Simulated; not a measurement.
**Magnetic state of EuMg2Bi2 from several starts**

Aim: find out whether EuMg2Bi2 carries moments, and which collinear order costs least.

Program: an electronic-structure code. Level of theory: PBE with U = 6 eV on Eu f; plane-wave spin-polarised DFT, collinear, default PAW files, self-consistent single point. Results are calculated unless marked as measured.

In doubt: couplings from runs with rigid moments are approximate, which bears on exchange couplings and what follows from them.

## 1. The structure

It takes space group P-3m1 (No. 164, trigonal). Conventional cell: a = 4.772 Å, b = 4.772 Å, c = 7.837 Å, α = 90.00°, β = 90.00°, γ = 120.00°. Nearest to Eu lie 6 Bi at 3.38 Å. Nearest to Mg lie 4 Bi at 2.92 to 2.96 Å. Nearest to Bi lie 4 Mg at 2.92 to 2.96 Å and 3 Eu at 3.38 Å. Farther neighbours are not listed.

## 2. Order 1, typed as ferro +

The first start has every moment pointing the same way.

input.yaml reads:

```yaml
crystal:
  lattice:
    - [4.7716, 0.0, 0.0]
    - [-2.3858, 4.1323268167, 0.0]
    - [0.0, 0.0, 7.8365]
  atoms:
    - { symbol: Eu, position: [0.0, 0.0, 0.0], spin: 7.0 }
    - { symbol: Mg, position: [0.6666666667, 0.3333333333, 0.6276] }
    - { symbol: Mg, position: [0.3333333333, 0.6666666667, 0.3724] }
    - { symbol: Bi, position: [0.6666666667, 0.3333333333, 0.24992] }
    - { symbol: Bi, position: [0.3333333333, 0.6666666667, 0.75008] }
magnetization:
  spin_polarized: true
kpoints:
  mp_grid: { grid: [8, 8, 6] }
hamiltonian:
  xc: pbe
  hubbard:
    sites: [{ species: Eu, l: f, u_eff: 6.0 }]
    projectors: ortho-atomic
scf:
  occupations: { method: fermi_dirac, width: 0.05 }
  lower_state_search: "off"
checkpoint:
  write: ground.run
  compress: false
  write_wavefunctions: false
  write_every: 100000
```

Command:

```bash
dft run input.yaml --threads 4 --pin off --max-ram 8192MiB --backend cpu --events-out ev --progress --plain --runs-dir out
```

Numbers of over 12 decimals in the logs are rounded to 6 here.

Output:

```text
Engine: dft, aarch64-unknown-linux-gnu
Pseudopotentials: kind: paw
Pseudopotential: Eu, paw, valence charge 17, recommended cutoff 420 eV (normal), Eu.paw
Pseudopotential: Mg, paw, valence charge 10, recommended cutoff 420 eV (normal), Mg.paw
Pseudopotential: Bi, paw, valence charge 15, recommended cutoff 420 eV (normal), Bi.paw
Functional definition: PBE
  parameter kappa = 0.804
  parameter beta = 0.066725
  exchange = pbe_x(kappa = kappa, mu = beta*pi^2/3)
  correlation = pbe_c(beta = beta)
Crystal: 5 atoms, lattice volume = 154.519 Å³
Basis set: ecut = 420 eV, 3009 PW (Γ)
Bands: 45, of which v1, the nominal top of the filled ones, is band 34 counted from 1 (33 counted from 0)
Symmetry: 12 space group operations
Space group: P-3m1 (ITA 164), of the structure as read, at distance tolerance 5.4e-5 Å
Magnetic group: BNS 164.85 (UNI 1315), of the structure as read, at distance tolerance 5.4e-5 Å
k-points: 50 of 384
Non-local potential: Eu, projectors of the file, l = 0: 3, l = 1: 2, l = 2: 2, l = 3: 3
Non-local potential: Mg, projectors of the file, l = 0: 3, l = 1: 2, l = 2: 1
Non-local potential: Bi, projectors of the file, l = 0: 2, l = 1: 2, l = 2: 2, l = 3: 2
PAW form: soft (Blöchl's): semilocal exchange-correlation on the pseudo side does not see the compensation charge
PAW one-centre angular grid: Eu, 590 points (default); XC on 64 Gauss nodes
PAW one-centre angular grid: Mg, 110 points (default); XC on 64 Gauss nodes
PAW one-centre angular grid: Bi, 590 points (default); XC on 64 Gauss nodes
Initial density: superposition of atomic densities (chi_scale 0.1, normalization cell)
Starting moments: Σ|m| = 7 μB on 1 of 5 sites
Initial wavefunctions: pseudopotential atomic-orbital guess
Functional: x = pbe(κ = 0.804, μ = 0.219515), c = pbe(β = 0.066725)
SCF iter   1: F=—  HF=-37408.547508 eV  |F-HF|=—  |Δ(HF+E_count)|=         —  Δρ=1.68e-1 (↑1.68e-1 ↓1.25e-1)  dr2=5.18e0  dr2_m=3.01e1  M=7.002 μB ∫|m|=7.658 μB  β_m=1.00  ethr=3.10e-3  ⟨swp⟩=7.3  Hψ=18537  notcnv=0
preconditioner: auto → Resta (q_TF=auto, 2.374 Å⁻¹)  ε∞=4.5  [insulator: Δε(μ)=0.250 eV  Ē_g=7.696 eV  σ=0.050 eV  W_gap=0.83  n_scr=34 (ndim 8)  ℏωp=14.3 eV  f_vac=0.008  D(μ)=0.06/eV (n_scr^D=0)  ε∞_Penn≈4.5]
spin=Collinear: Resta preconditioning applied to the charge; magnetization (m = ρ↑ − ρ↓) channel mixes plain (no charge-response kernel on spin).
SCF iter   2: F=—  HF=-37401.430385 eV  |F-HF|=—  |Δ(HF+E_count)|=    7.12e0  Δρ=3.04e-2 (↑3.04e-2 ↓1.45e-2)  dr2=1.39e0  dr2_m=5.79e-1  M=7.000 μB ∫|m|=7.382 μB  β_m=1.00  ethr=3.10e-3  ⟨swp⟩=3.1  Hψ=10690  notcnv=0  defer=410
SCF iter   3: F=—  HF=-37404.714959 eV  |F-HF|=—  |Δ(HF+E_count)|=    3.28e0  Δρ=7.13e-3 (↑7.13e-3 ↓4.93e-3)  dr2=2.73e-1  dr2_m=7.82e-3  M=7.000 μB ∫|m|=7.270 μB  β_m=1.00  ethr=2.07e-3  ⟨swp⟩=3.4  Hψ=7934  notcnv=0  defer=421
SCF iter   4: F=—  HF=-37406.078727 eV  |F-HF|=—  |Δ(HF+E_count)|=    1.36e0  Δρ=4.10e-3 (↑4.10e-3 ↓1.68e-3)  dr2=6.05e-2  dr2_m=5.71e-3  M=7.000 μB ∫|m|=7.240 μB  β_m=0.30  ethr=4.07e-4  ⟨swp⟩=3.7  Hψ=8815  notcnv=0  defer=418
SCF iter   5: F=—  HF=-37408.490327 eV  |F-HF|=—  |Δ(HF+E_count)|=    2.41e0  Δρ=3.46e-3 (↑1.07e-3 ↓3.46e-3)  dr2=2.13e-2  dr2_m=3.36e-3  M=7.000 μB ∫|m|=7.240 μB  β_m=1.00  ethr=9.03e-5  ⟨swp⟩=3.4  Hψ=8477  notcnv=0  defer=408
SCF iter   6: F=—  HF=-37409.195025 eV  |F-HF|=—  |Δ(HF+E_count)|=   7.05e-1  Δρ=1.39e-3 (↑1.39e-3 ↓1.31e-3)  dr2=1.04e-3  dr2_m=2.28e-3  M=7.000 μB ∫|m|=7.224 μB  β_m=1.00  ethr=3.17e-5  ⟨swp⟩=2.7  Hψ=8287  notcnv=0  defer=402
SCF iter   7: F=—  HF=-37409.574193 eV  |F-HF|=—  |Δ(HF+E_count)|=   3.79e-1  Δρ=7.27e-4 (↑6.89e-4 ↓7.27e-4)  dr2=4.35e-4  dr2_m=6.09e-4  M=7.000 μB ∫|m|=7.224 μB  β_m=1.00  ethr=1.55e-6  ⟨swp⟩=3.0  Hψ=8184  notcnv=0  defer=402
SCF iter   8: F=—  HF=-37409.734658 eV  |F-HF|=—  |Δ(HF+E_count)|=   1.60e-1  Δρ=4.89e-4 (↑4.89e-4 ↓3.07e-4)  dr2=1.55e-4  dr2_m=2.07e-4  M=7.000 μB ∫|m|=7.224 μB  β_m=0.30  ethr=6.49e-7  ⟨swp⟩=3.0  Hψ=7931  notcnv=0  defer=402
Mixer restart at iter 8: flushing history
spin-set hold released at iteration 8 (site moments contracting): the magnetisation degrees of freedom join the quasi-Newton model from the next iteration; the mixer history was flushed
SCF iter   9: F=—  HF=-37409.803037 eV  |F-HF|=—  |Δ(HF+E_count)|=   6.84e-2  Δρ=4.66e-4 (↑3.00e-4 ↓4.66e-4)  dr2=8.23e-5  dr2_m=1.94e-4  M=7.000 μB ∫|m|=7.223 μB  β_m=0.65  ethr=2.31e-7  ⟨swp⟩=3.0  Hψ=8202  notcnv=0  defer=398
SCF iter  10: F=—  HF=-37409.871654 eV  |F-HF|=—  |Δ(HF+E_count)|=   6.86e-2  Δρ=1.03e-3 (↑1.03e-3 ↓2.16e-4)  dr2=9.02e-4  dr2_m=5.45e-4  M=7.000 μB ∫|m|=7.218 μB  β_m=0.54  ethr=1.23e-7  ⟨swp⟩=3.3  Hψ=10329  notcnv=0  defer=398
SCF iter  11: F=—  HF=-37409.871100 eV  |F-HF|=—  |Δ(HF+E_count)|=   5.54e-4  Δρ=2.52e-4 (↑2.52e-4 ↓2.17e-4)  dr2=6.54e-6  dr2_m=7.76e-5  M=7.000 μB ∫|m|=7.220 μB  β_m=0.77  ethr=1.23e-7  ⟨swp⟩=2.5  Hψ=7126  notcnv=0  defer=398
SCF iter  12: F=—  HF=-37409.871177 eV  |F-HF|=—  |Δ(HF+E_count)|=   7.66e-5  Δρ=7.22e-5 (↑7.22e-5 ↓4.48e-5)  dr2=2.59e-6  dr2_m=4.68e-6  M=7.000 μB ∫|m|=7.220 μB  β_m=0.88  ethr=9.76e-9  ⟨swp⟩=2.0  Hψ=6820  notcnv=0  defer=398
SCF iter  13: F=—  HF=-37409.871180 eV  |F-HF|=—  |Δ(HF+E_count)|=   3.41e-6  Δρ=4.59e-6 (↑4.39e-6 ↓4.59e-6)  dr2=3.39e-7  dr2_m=1.70e-9  M=7.000 μB ∫|m|=7.220 μB  β_m=0.94  ethr=3.87e-9  ⟨swp⟩=2.0  Hψ=6022  notcnv=0  defer=398
SCF iter  14: F=-37409.871181 eV  HF=-37409.871181 eV  |F-HF|=3.75e-9  |Δ(HF+E_count)|=   4.92e-7  Δρ=1.41e-6 (↑1.41e-6 ↓1.28e-6)  dr2=2.69e-8  dr2_m=2.87e-10  M=7.000 μB ∫|m|=7.220 μB  ethr=1.49e-10  ⟨swp⟩=16.1  Hψ=22862  notcnv=0
SCF 1 converged in 14 iterations: F = -37409.871181 eV  dr2 = 2.69e-8
  greatest PAW one-centre occupation: 1.000 electrons in one spin orbital (limit 2), on the Mg atom at site 2 (counted from 0), in its partial waves of l = 0
SCF converged after 14 iterations
Magnetization: 7.0000 μB (37.0000 up, 30.0000 down)
Absolute magnetization: 7.2206 μB (∫|ρ↑−ρ↓|, with the PAW one-centre terms)
Spin contamination: 0.0129 ħ² per cell (⟨S²⟩ above its minimum at these occupations)
Per-site moments (μB) at R_I (Å): [(6.965774, 1.394293), (-0.00996479, 1.203386), (-0.00996479, 1.203386), (-0.020160, 1.203386), (-0.020160, 1.203386)]
Free energy (F): -37409.871181 eV
Harris-Foulkes:  -37409.871181 eV  (|F-HF|=3.75e-9)
Internal energy: -37409.871065 eV  (E = F + TS)
E sigma→0 (E₀):  -37409.871123 eV
Entropy (-TS):   -0.000115 eV (-0.023 meV/atom)
Fermi energy:    8.679343 eV
--- Per-component energies (eV) ---
  E_band       = -968.555364
  E_kinetic    = 1108.959139
  E_local      = -8666.823710  (includes V_loc(G=0)·N_el)
  E_nonlocal   = 1788.818986
  E_hartree    = 3121.994082
  E_xc         = -535.346744
  E_vxc        = -563.769236  (∫ρ·V_xc dr)
  E_hubbard    = 0.105765  (on-site DFT+U / exact-exchange correction)
  E_vhub       = -20.722062  (the Hubbard potential's part of the band-sum identity)
  E_paw        = -28306.164017  (= ΣΔE_a)
  E_vpaw       = -859.005054  (= ΣTr[D̂ρ^β])
  E_aug_tail   = -0.000880  (compensation charges beyond the density's cutoff)
  E_ewald      = -5921.413687
  E_smearing   = -0.000115  (= −TS)
  E_closure    = 0.000000  (closes the sum)
  Σ components = -37409.871181   (vs F -37409.871181, Δ=0.00e0)
Occupation matrices written to <dir>
```

It took 19 s on 4 threads of Arm Neoverse V2, shared host; peak memory 0.94 GiB.

The column dr2 measures how far the density is from self-consistency, as an energy; F and HF (Harris–Foulkes) agree once it is small.

Site moment by atom:

```tsv
atom	site moment (μB)
Eu1	6.97
Mg2	-0.01
Mg3	-0.01
Bi4	-0.02
Bi5	-0.02
```

The run ends ferromagnetic, with moments up to 6.97 μB.

## 3. Start 2: antiferro q=(0,1/2,0) +−

Wavevectors q are in fractions of the reciprocal vectors of the first cell as typed.

Now an order with opposed moments, at the same cutoff and smearing.

This order needs a doubled cell of 10 atoms.

input.yaml, the sections that differ from step 2:

```yaml
crystal:
  lattice:
    - [4.7716, 0.0, 0.0]
    - [-4.7716, 8.2646536334, 0.0]
    - [0.0, 0.0, 7.8365]
  atoms:
    - { symbol: Eu, position: [0.0, 0.0, 0.0], spin: 7.0 }
    - { symbol: Eu, position: [0.0, 0.5, 0.0], spin: -7.0 }
    - { symbol: Mg, position: [0.6666666667, 0.1666666666, 0.6276] }
    - { symbol: Mg, position: [0.6666666667, 0.6666666666, 0.6276] }
    - { symbol: Mg, position: [0.3333333333, 0.3333333334, 0.3724] }
    - { symbol: Mg, position: [0.3333333333, 0.8333333333, 0.3724] }
    - { symbol: Bi, position: [0.6666666667, 0.1666666666, 0.24992] }
    - { symbol: Bi, position: [0.6666666667, 0.6666666666, 0.24992] }
    - { symbol: Bi, position: [0.3333333333, 0.3333333334, 0.75008] }
    - { symbol: Bi, position: [0.3333333333, 0.8333333333, 0.75008] }
kpoints:
  mp_grid: { grid: [8, 4, 6] }
# magnetization, hamiltonian, scf, checkpoint: as in step 2
```

Output:

```text
[...]
Crystal: 10 atoms, lattice volume = 309.037 Å³
Basis set: ecut = 420 eV, 6023 PW (Γ)
Bands: 89, of which v1, the nominal top of the filled ones, is band 67 counted from 1 (66 counted from 0)
Symmetry: 4 space group operations
[...]
k-points: 66 of 192
[...]
Starting moments: Σ|m| = 14 μB on 2 of 10 sites
Starting magnetic order: antiferromagnet; a translation exchanges its spin sublattices: spin-degenerate at every k-point
[...]
WARN: the translation (0, 0.5, 0) carries every atom to within crystal.symmetry.tolerance of an atom of its element with the starting moment reversed, but both spin channels are solved: site 4 translated lies 7.07e-11 (fractional; 4.13e-10 Å) from site 5 (counted from 0 in this solve's list of atoms, which can differ from the deck's where the deck declares a space group, asks for a supercell or sets defects), and one [...]
SCF iter   1: F=—  HF=-74817.195770 eV  |F-HF|=—  |Δ(HF+E_count)|=         —  Δρ=1.48e-1 (↑1.48e-1 ↓1.48e-1)  dr2=1.05e1  dr2_m=6.01e1  M=-0.000 μB ∫|m|=15.141 μB  β_m=1.00  ethr=3.10e-3  ⟨swp⟩=6.1  Hψ=49079  notcnv=0  defer=122
[...]
SCF iter  14: F=-74819.743782 eV  HF=-74819.743782 eV  |F-HF|=8.02e-9  |Δ(HF+E_count)|=   1.05e-6  Δρ=1.36e-6 (↑1.36e-6 ↓1.36e-6)  dr2=2.69e-8  dr2_m=8.52e-10  M=-0.000 μB ∫|m|=14.396 μB  ethr=7.46e-11  ⟨swp⟩=2.0  Hψ=31828  notcnv=0
SCF 1 converged in 14 iterations: F = -74819.743782 eV  dr2 = 2.69e-8
[...]
SCF converged after 14 iterations
Magnetization: -0.0000 μB (67.0000 up, 67.0000 down)
Absolute magnetization: 14.3964 μB (∫|ρ↑−ρ↓|, with the PAW one-centre terms)
[...]
Per-site moments (μB) at R_I (Å): [(6.970794, 1.394293), (-6.970794, 1.394293), (0.00474403, 1.203386), (-0.00474403, 1.203386), (-0.00474403, 1.203386), (0.00474403, 1.203386), (-0.00346559, 1.203386), (0.00346559, 1.203386), (0.00346559, 1.203386), (-0.00346559, 1.203386)]
Free energy (F): -74819.743782 eV
[...]
Internal energy: -74819.743673 eV  (E = F + TS)
E sigma→0 (E₀):  -74819.743728 eV
Entropy (-TS):   -0.000109 eV (-0.011 meV/atom)
Fermi energy:    8.679396 eV
[...]
Occupation matrices written to <dir>
```

Wall time 72 s (4 threads); peak memory 3.1 GiB; 4.7 min of CPU time.

Site moment by atom:

```tsv
atom	site moment (μB)
Eu1	6.97
Eu2	-6.97
Mg3	0.00
Mg4	0.00
Mg5	0.00
Mg6	0.00
Bi7	0.00
Bi8	0.00
Bi9	0.00
Bi10	0.00
```

The run ends antiferromagnetic, with moments up to 6.97 μB, 0.142 meV an atom below the first run in free energy.

## 4. The states side by side

Lowest of the starts tried; no proof of the ground state. Ranking, by row:

```tsv
typed order	final state	order kept	energy over the lowest (meV an atom)	energy (meV a magnetic atom)	largest moment (μB)	net moment (μB a cell)	atoms
antiferro q=(0,1/2,0) +-	antiferromagnetic	yes	0	0	6.971	0	10
ferro +	ferromagnetic	yes	0.142	0.71	6.966	7	5
```

## 5. Outcome

```json
{
  "lowest state found": "antiferromagnetic (typed antiferro q=(0,1/2,0) +−)",
  "largest site moment in that state": "6.97 μB",
  "net moment a cell in that state": "0 μB",
  "next state": "ferromagnetic, 0.710 meV a magnetic atom higher"
}
```

What this shows: Of the runs that finished, the antiferromagnetic state from the start «antiferro q=(0,1/2,0) +−» lies lowest, with moments up to 6.97 μB, 0.71 meV a magnetic atom below the next, a ferromagnetic state. The two lowest states lie so close that the mesh, the functional or spin–orbit coupling could swap them. The moments on Eu change by no more than 1 % between the orders, so they keep their size. A coupling run on the lowest state with moments reads a negative rotation (-0.70 meV a cell at q = (0.00, 0.00, -0.50) of its cell, a point of a coarse mesh), so another order, collinear or not, may lie lower; for orders in the ranking the self-consistent energies outweigh this reading.

To bear in mind: Only the starts of this study were tried; further patterns, canted and longer-period orders are not in the ranking. The cell is a database entry; whether it is the phase that this substance takes at low temperature was not checked, so the results belong to this structure alone. The program's own search for lower states was off in the run that this rests on. The 4f shell is half filled, so it carries no orbital moment to first order.

[Logs and program files are shortened in this print: banners, set-up blocks, solver, clock and traceback lines can be left out without a mark of their own.]

[Logs are printed without paths, hosts, clocks, repeated set-up lines and the standing remarks that a program may print on its own settings, such as how far it seeks lower states.]

[Hosts, paths, dates, database ids (printed as entryN), source tags and the programs' standing remarks are cut or masked in the printed files.]

[Where a cell is said to come from a database of computed structures, the database is the Materials Project.]
